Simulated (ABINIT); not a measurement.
Related calculations, starting from MgO (P6_3mc).

The structure is hexagonal, space group P6_3mc (No. 186). The conventional cell has a = 3.308 Å, b = 3.308 Å, c = 4.983 Å, α = 90.00°, β = 90.00°, γ = 120.00°. Mg has 4 O at 1.97 to 1.99 Å nearest. Nearest to O lie 4 Mg at 1.97 to 1.99 Å. Farther neighbours and most contacts between anions are not listed.

```xyz
4
Lattice="3.3078 0.0000 0.0000 -1.6539 2.8646 0.0000 0.0000 0.0000 4.9829" Properties=species:S:1:pos:R:3 pbc="T T T"
Mg    0.0000    1.9098    0.0108
Mg    1.6539    0.9549    2.5022
O     0.0000    1.9098    2.0053
O     1.6539    0.9549    4.4968
```

The cell and positions are those that the Materials Project relaxed with its own functionals (PBE, PBE+U or r2SCAN), kept fixed. This is not the form that MgO usually takes at ambient conditions.

One G0W0 run on PBEsol (3×3×4 mesh, 178 bands, screening to 179.6 eV, Godby-Needs plasmon pole) corrected all points of the mesh. The rows give the highest filled level at some of them and its correction, each set counted from its own valence top. Program: ABINIT 10.8.3.

| k point | PBEsol level (eV) | correction (eV) |
| --- | --- | --- |
| (0.333, 0.333, 0.000) | -1.228 | -0.255 |
| (0.333, 0.000, 0.500) | -0.786 | -0.183 |
| (0.000, 0.000, 0.500) | -0.6203 | -0.173 |
| (0.000, 0.000, 0.250) | -0.4969 | -0.153 |
| (0.333, 0.333, 0.500) | -0.3908 | -0.113 |
| Γ | 0 | 0.000 |

Fit the values against the PBEsol level by a straight line and predict the withheld point, (0.333, 0.333, 0.250) (PBEsol level = -0.722). How good is the prediction?

Least squares: the means are x = -0.587 and y = -0.146 eV; Σ(x − x̄)(y − ȳ) = 0.1696 and Σ(x − x̄)² = 0.8429, so the slope is 0.2012.

correction: -0.028 +0.2012 x eV, with an r.m.s. residual of 0.019 eV. It predicts -0.173 eV; the run gave -0.171 eV, a miss of +0.002 eV, 1 % of the range of the series. The miss is well under the scatter of the fit, which is partly luck.

A rigid shift has slope zero. Here the highest filled band is stretched by 20.1 %, and over these points the correction spans 0.25 eV.

Limits: not at the basis limit; coarse k mesh.

Measured cost of this study's runs, whether or not they are used above (ABINIT, PBEsol, MgO, 4 atoms, cutoff 38 Ha), all on 4 MPI ranks of Arm Neoverse V2, shared host:

| run | k-mesh | bands | screening cutoff | frequencies | wall time |
| --- | --- | --- | --- | --- | --- |
| SCF | 6×6×4 | – | – | – | 17 s |
| states at fixed density | 3×3×4 | 186 | – | – | 1.7 min |
| screening | 3×3×4 | 178 | 6.6 Ha | plasmon pole | 53 s |
| G0W0 self-energy | 3×3×4 | 178 | 6.6 Ha | plasmon pole | 5.8 min |

Each time is that of one step. Some steps read the files of earlier runs, which need not all be listed here.

[Paths, hosts, dates, memory and timing lines, banners, echoed tables and standing remarks are left out of the program output.]

[Logs are printed without paths, hosts, clocks, repeated set-up lines and the standing remarks that a program may print on its own settings, such as how far it seeks lower states.]

[Runs of the session that timed out or met a known fault of the program may be left out.]

[Hosts, paths, dates, database ids (printed as entryN), source tags and the programs' standing remarks are cut or masked in the printed files.]

[G0W0 gaps are taken among the corrected bands and points alone; a level outside them can change the order at an edge.]

[Where the unnamed code stands beside ABINIT at settings called matched, ABINIT's density can come from a denser mesh and the files from another edition; pairs whose starting gaps differed by over 0.03 eV were left out, so agreement reads better than it is.]
